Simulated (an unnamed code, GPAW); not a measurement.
## Energy-loss spectra of TlSe (model structure) at finite momentum

What would EELS show for TlSe (model structure) at finite q? The cell was made here by substitution or stacking, whether or not such a phase is known. The cell is first relaxed with the unnamed code.

Method: DFT, RPBE, plane-wave PAW (GPAW data sets), scalar-relativistic, RPA, finite momentum transfer, in GPAW 26.7.0.

### Step 1. The starting structure

The cell holds 4 atoms: 2 Tl and 2 Se. Cell: a = 4.089 Å, b = 4.089 Å, c = 34.524 Å, α = 90.0°, β = 90.0°, γ = 120.0°. All In replaced by Tl in a single layer of InSe. Vacuum lies along c. The height across the vacuum is the one that the program set for its solve, not the one typed.

### Step 2. Relaxation

Spectra hang on bond lengths, so the cell is first brought to its minimum.

This step: DFT, RPBE, plane-wave PAW, default files, scalar-relativistic, relaxation (unnamed code).

input.yaml reads:

```yaml
crystal:
  lattice:
    - [4.0890384365, 0.0, 0.0]
    - [-2.0445192182, 3.541211163, 0.0]
    - [0.0, 0.0, 21.30730456]
  atoms:
    - { symbol: Tl, position: [0.0, 0.0, 0.56624279] }
    - { symbol: Tl, position: [0.0, 0.0, 0.43375721] }
    - { symbol: Se, position: [0.3333333333, 0.6666666667, 0.62582535] }
    - { symbol: Se, position: [0.3333333333, 0.6666666667, 0.37417465] }
  periodic: [true, true, false]
kpoints:
  mp_grid: { grid: [6, 6, 1] }
scf:
  occupations: { method: fermi_dirac, width: 0.05 }
hamiltonian:
  xc: rpbe
output:
  forces: true
  stress: true
relax:
  f_tol: 0.02
  max_steps: 50
  cell: {}
```

Command:

```bash
dft run input.yaml --threads 1 --pin off --max-ram 4096MiB --backend cpu --events-out ev --progress --plain --runs-dir out
```

Numbers of over 12 decimals in the logs are rounded to 6 here.

Log:

```text
[...]
cell:  # Å, volume = 563.8558 Å³
    - [4.342684, -3.065810296705585e-11, 0]
    - [-2.171342, 3.760874, 0]
    - [0, 0, 34.523996]
  atoms:
    - { symbol: Tl, position: [1.8164763037779302e-17, -3.700743415525171e-17, 0.351640] }
    - { symbol: Tl, position: [1.8842671120700815e-17, -3.700743415524618e-17, 0.265534] }
    - { symbol: Se, position: [0.333333, 0.666667, 0.388086] }
    - { symbol: Se, position: [0.333333, 0.666667, 0.229088] }
[key lines of the parts left out:]
SCF converged after 10 iterations
Free energy (F): -33869.358209 eV
Fermi energy:    -5.582771 eV
P = ½ c Tr σ = 0.0205 N/m
```

Elapsed: 46 s, on 1 thread of Arm Neoverse V2, shared host; peak memory 0.6 GiB.

With the open boundary the program solves in a cell lengthened to 34.5 Å along the normal; volumes below are of that cell.

The steps of the relaxation:

| step | energy less that of the first step (eV) | largest force component (eV/Å) | volume (Å³) |
| --- | --- | --- | --- |
| 1 | 0.0000 | 0.7914 | 499.91 |
| 2 | -0.1834 | 0.4651 | 517.94 |
| 3 | -0.2562 | 0.0488 | 538.59 |
| 4 | -0.2763 | 0.0181 | 558.66 |
| 5 | -0.2772 | 0.0046 | 563.86 |
| 6* | -0.2796 | 0.0050 | 563.86 |

Relaxation steps marked * repeat the geometry before them on a plane-wave basis chosen anew for their cell, so energy and pressure can jump there.

The run keeps the 12 symmetry operations that it works with, so distortions that break them were not tested.

| cell as run | before | after | change |
| --- | --- | --- | --- |
| a (Å) | 4.089 | 4.343 | +6.2 % |
| b (Å) | 4.089 | 4.343 | +6.2 % |

The atoms that moved most (Å, along periodic axes as changes of fractional coordinates times the final cell, across vacuum about the mean position):

| atom | dx | dy | dz | length |
| --- | --- | --- | --- | --- |
| Tl2 | 0.000 | 0.000 | -0.075 | 0.075 |
| Tl1 | 0.000 | 0.000 | 0.075 | 0.075 |
| Se3 | 0.000 | 0.000 | 0.064 | 0.064 |
| Se4 | 0.000 | 0.000 | -0.064 | 0.064 |

The relaxed structure:

```xyz
4
Lattice="4.3427 0.0000 0.0000 -2.1713 3.7609 0.0000 0.0000 0.0000 34.5240" Properties=species:S:1:pos:R:3
Tl    0.0000    0.0000   12.1400
Tl    0.0000    0.0000    9.1673
Se    0.0000    2.5072   13.3983
Se    0.0000    2.5072    7.9090
```

The relaxation ends with a largest force component of 0.005 eV/Å.

### Step 3. Ground state

First the ground state: is it a metal or has it a gap?

This step: DFT, RPBE, plane-wave PAW (GPAW data sets), scalar-relativistic, ground state (GPAW 26.7.0).

The cell differs from the one that the last finished run ended in (c 34.524 → 21.307 Å).

gs.py reads:

```python
from ase import Atoms
from ase.dft.bandgap import bandgap
from gpaw import GPAW, PW, FermiDirac

atoms = Atoms(['Tl', 'Tl', 'Se', 'Se'],
              cell=[[4.342683596892, -0.000000000029, 0.000000000000],
                    [-2.171341798421, 3.760874315521, 0.000000000000],
                    [0.000000000000, 0.000000000000, 21.307304560000]],
              scaled_positions=[[0.000000000000, 1.000000000000, 0.569758188100],
                                [0.000000000000, 1.000000000000, 0.430241811900],
                                [0.333333333333, 0.666666666667, 0.628810907700],
                                [0.333333333333, 0.666666666667, 0.371189092300]],
              pbc=[True, True, False])
atoms.calc = GPAW(mode=PW(400), xc='RPBE', kpts={'size': (6, 6, 1), 'gamma': True},
                  occupations=FermiDirac(0.05), maxiter=150, txt='gs.txt')
print('energy (eV)', atoms.get_potential_energy())
print('Fermi level (eV)', atoms.calc.get_fermi_level())
print('valence electrons', atoms.calc.get_number_of_electrons())
print('gap (eV)', bandgap(atoms.calc, output=None)[0])
print('direct gap (eV)', bandgap(atoms.calc, direct=True, output=None)[0])
atoms.calc.write('gs.gpw')
```

Command:

```bash
OMP_NUM_THREADS=1 python gs.py
```

Log:

```text
__  _  _
 | _ |_)|_||  |
 |__||  | ||/\| - 26.7.0

Versions:
  Python: 3.12.14
  ASE:    3.29.0
  Numpy:  2.5.5
  Scipy:  1.18.1
  Libxc:  7.0.0

Input parameters:
  mode=PW(ecut=400.0),
  kpts=MonkhorstPack(size=(6, 6, 1), gamma=True),
  maxiter=150,
  occupations=Occupations(name='fermi-dirac', width=0.05, fixmagmom=False),
  xc=XC(name='RPBE')

Diagonalizing LCAO Hamiltonian
Converting LCAO to pw mode

[...]
|         24 |         3.598 |     0.000 |
|         25 |         3.598 |     0.000 |

Gap: 0.342 eV
Transition (v -> c):
  (s=0, k=1, n=18, [0.17, 0.00, 0.00]) -> (s=0, k=0, n=19, [0.00, 0.00, 0.00])
Direct/indirect transitions are different
Direct gap: 0.431 eV
Transition at: (s=0, k=0, n=18, [0.00, 0.00, 0.00])
vacuum-level: 3.610  # V

--- standard output ---
energy (eV) -11.282505
Fermi level (eV) -1.972846
valence electrons 38.0
gap (eV) 0.341802
direct gap (eV) 0.431450
[key lines of the parts left out:]
Converged in 10 steps
Free energy:     -11.283488
dipole moment: (-19.759001, -29.742949, 0.000174)  # |e|*Ang
```

Numbers from this step:

- energy: -11.28 eV
- Fermi energy: -1.973 eV
- gap on the k-mesh: 0.3418 eV
- direct gap on the mesh: 0.4315 eV
- electrons: 38

There is a gap, 0.34 eV on this mesh (points off the mesh can give less).

### Step 4. Bands for the response

The response needs many more empty bands than the density does.

This step: DFT, RPBE, plane-wave PAW (GPAW data sets), scalar-relativistic, bands at fixed density (GPAW 26.7.0).

nscf.py reads:

```python
from ase.dft.bandgap import bandgap
from gpaw import GPAW, FermiDirac

calc = GPAW('gs.gpw').fixed_density(kpts={'size': (18, 18, 1), 'gamma': True}, nbands=78, convergence={'bands': 72},
                                    occupations=FermiDirac(0.001), txt='nscf.txt')
print('gap (eV)', bandgap(calc, output=None)[0])
print('direct gap (eV)', bandgap(calc, direct=True, output=None)[0])
print('top band over the Fermi level (eV)', min(calc.get_eigenvalues(kpt=k)[71] for k in range(len(calc.get_ibz_k_points()))) - calc.get_fermi_level())
calc.write('full.gpw', mode='all')
```

Command:

```bash
OMP_NUM_THREADS=1 python nscf.py
```

Log:

```text
Diagonalizing LCAO Hamiltonian
Converting LCAO to pw mode
convergence criteria:
- Maximum integral of absolute [eigenst]ate change: 4e-08 eV^2 / valence electron
maximum number of iterations: 150

SCF iterations
|iter     |      energy | eigst |  dens |
|iter:   1||             | +3.44 |       |
|iter:   2||             | +2.12 |       |
|iter:   3||             | +1.30 |       |
[...]
|iter:  20||             | -7.00 |       |
|iter:  21||             | -7.39 |       |
|iter:  22||             | -7.65c|       |
SCF steps: 22
  __  _  _
 | _ |_)|_||  |
 |__||  | ||/\| - 26.7.0

Versions:
  Python: 3.12.14
  ASE:    3.29.0
  Numpy:  2.5.5
  Scipy:  1.18.1
  Libxc:  7.0.0

Input parameters:
  mode=PW(ecut=400.0),
  convergence={'bands': 72},
  gpts=array([ 21,  21, 100]),
  kpts=MonkhorstPack(size=(18, 18, 1), gamma=True),
  maxiter=150,
  nbands=78,
  occupations=Occupations(name='fermi-dirac', width=0.001, fixmagmom=False),
  parallel={},
  xc=XC(name='RPBE')

--- standard output ---
gap (eV) 0.328329
direct gap (eV) 0.431450
top band over the Fermi level (eV) 17.342152
```

Read-outs, printed or worked out from the files:

| Quantity | Value |
| --- | --- |
| gap on the k-mesh | 0.3283 eV |

### Step 5. Loss at finite momentum

The inverse dielectric function at finite momentum is what electrons and inelastic X-rays measure.

This step: DFT, RPBE, plane-wave PAW (GPAW data sets), scalar-relativistic, RPA, finite momentum transfer (GPAW 26.7.0).

eels.py reads:

```python
import numpy as np
from gpaw.response.df import DielectricFunction

df = DielectricFunction('full.gpw', frequencies={'type': 'nonlinear', 'domega0': 0.03, 'omega2': 8},
                        ecut=50,
                        eta=0.2,
                        nbands=72,
                        truncation='2D',
                        txt='df.txt')
for i, q_c in enumerate([[0.0000000000, 0.0555555556, 0.0000000000], [0.0000000000, 0.1111111111, 0.0000000000], [0.0000000000, 0.2222222222, 0.0000000000], [0.0000000000, 0.3333333333, 0.0000000000], [0.0000000000, 0.5000000000, 0.0000000000]]):
    df.get_eels_spectrum(xc='RPA', q_c=np.array(q_c), filename=f'eels_{i}.csv')
```

Command:

```bash
OMP_NUM_THREADS=1 python eels.py
```

Log:

```text
Using integrator: PointIntegrator
NonLinearFrequencyDescriptor(from 0.000 to 31.899 eV, 402 points)
Nonperiodic BCs:  [False False  True]
Using integrator: PointIntegrator
NonLinearFrequencyDescriptor(from 0.000 to 31.899 eV, 402 points)
Nonperiodic BCs:  [False False  True]

Calculating chi0 body with:
    Ground state adapter containing:
    Number of spins: 1
    Number of kpoints: 324
    Number of irreducible kpoints: 37
    Number of completely occupied states: 19
    Number of partially occupied states: 19

    Linear response parametrization:
    q_c: [0.0, 0.0555555556, 0.0]
    Number of frequency points: 402
    Planewave cutoff: 50.0
    Number of bands: 72
    Number of planewaves: 301
    Broadening (eta): 0.2

Integrating chi0 body.

Symmetries of q_c:
    Direct symmetries (Uq -> q): 4
    Indirect symmetries (TUq -> q): 0
In total 4 allowed symmetries.

171 groups of equivalent kpoints. 47.222222% reduction.

Integral kind: spectral function
```

This step gave:

| Item | Value |
| --- | --- |
| centre of weight of the strongest loss peak in the window | 7.700 eV |

The loss function −Im 1/ε(q,E) has structure finer than the step of the table below, so its rows give means over 1 eV, whole bins alone (the curve runs from 0 to 17.3 eV). Peaks (eV: height): q = 0.09 Å⁻¹ 7.6: 1.75; q = 0.19 Å⁻¹ 7.9: 0.991, 10.0: 0.870, 15.9: 0.463; q = 0.37 Å⁻¹ 12.4: 0.610, 16.0: 0.467; q = 0.56 Å⁻¹ 3.7: 0.176, 12.5: 0.468, 16.0: 0.432; q = 0.84 Å⁻¹ 3.8: 0.137, 12.4: 0.279, 16.0: 0.351.

The momentum lies along (0.00, 1.00, 0.00); shown as far as the bands summed reach, 17 eV; for a sheet the height is as the program scales it. Table of loss function −Im 1/ε(q,E) by energy loss; means over each step:

| energy loss (eV) | q = 0.09 Å⁻¹ | q = 0.19 Å⁻¹ | q = 0.37 Å⁻¹ | q = 0.56 Å⁻¹ | q = 0.84 Å⁻¹ |
| --- | --- | --- | --- | --- | --- |
| 1 | 0.0653 | 0.0232 | 0.00563 | 0.00331 | 0.00220 |
| 2 | 0.141 | 0.0662 | 0.0304 | 0.0165 | 0.0100 |
| 3 | 0.424 | 0.206 | 0.115 | 0.0763 | 0.0462 |
| 4 | 0.464 | 0.221 | 0.131 | 0.122 | 0.0930 |
| 5 | 0.602 | 0.308 | 0.160 | 0.101 | 0.0680 |
| 6 | 0.741 | 0.363 | 0.207 | 0.151 | 0.0929 |
| 7 | 1.28 | 0.591 | 0.320 | 0.249 | 0.165 |
| 8 | 1.43 | 0.953 | 0.473 | 0.287 | 0.172 |
| 9 | 0.907 | 0.764 | 0.445 | 0.300 | 0.203 |
| 10 | 0.861 | 0.812 | 0.509 | 0.345 | 0.219 |
| 11 | 0.633 | 0.689 | 0.524 | 0.368 | 0.228 |
| 12 | 0.591 | 0.655 | 0.561 | 0.426 | 0.269 |
| 13 | 0.367 | 0.471 | 0.509 | 0.419 | 0.249 |
| 14 | 0.312 | 0.357 | 0.380 | 0.335 | 0.231 |
| 15 | 0.333 | 0.356 | 0.368 | 0.358 | 0.292 |
| 16 | 0.363 | 0.404 | 0.423 | 0.404 | 0.339 |

### Step 6. What came out

| Property | Result |
| --- | --- |
| centre of weight of the strongest loss peak in the window (loss at finite momentum, q = 0.09 per Å) | 7.70 eV |

In words: At q = 0.09 Å⁻¹ the loss function has distinct maxima near 4.4 eV, 5.4 eV, 7.6 eV and 9.8 eV. Heights and fine structure depend on the k-mesh and the broadening typed. Spin-orbit coupling is left out although heavy atoms are present. The window ends at 17 eV, and stronger loss can lie above it. Excitons are missing, and the RPBE gap sets the onset of loss too low as a rule. Besides steps told in other documents, this task had 1 step that the program refused or didn't finish; those not told in a step above aren't shown.

[Machine, clock and banner lines and Python warnings are left out of the logs.]

[Logs are printed without paths, hosts, clocks, repeated set-up lines and the standing remarks that a program may print on its own settings, such as how far it seeks lower states.]

[Hosts, paths, dates, database ids (printed as entryN), source tags and the programs' standing remarks are cut or masked in the printed files.]
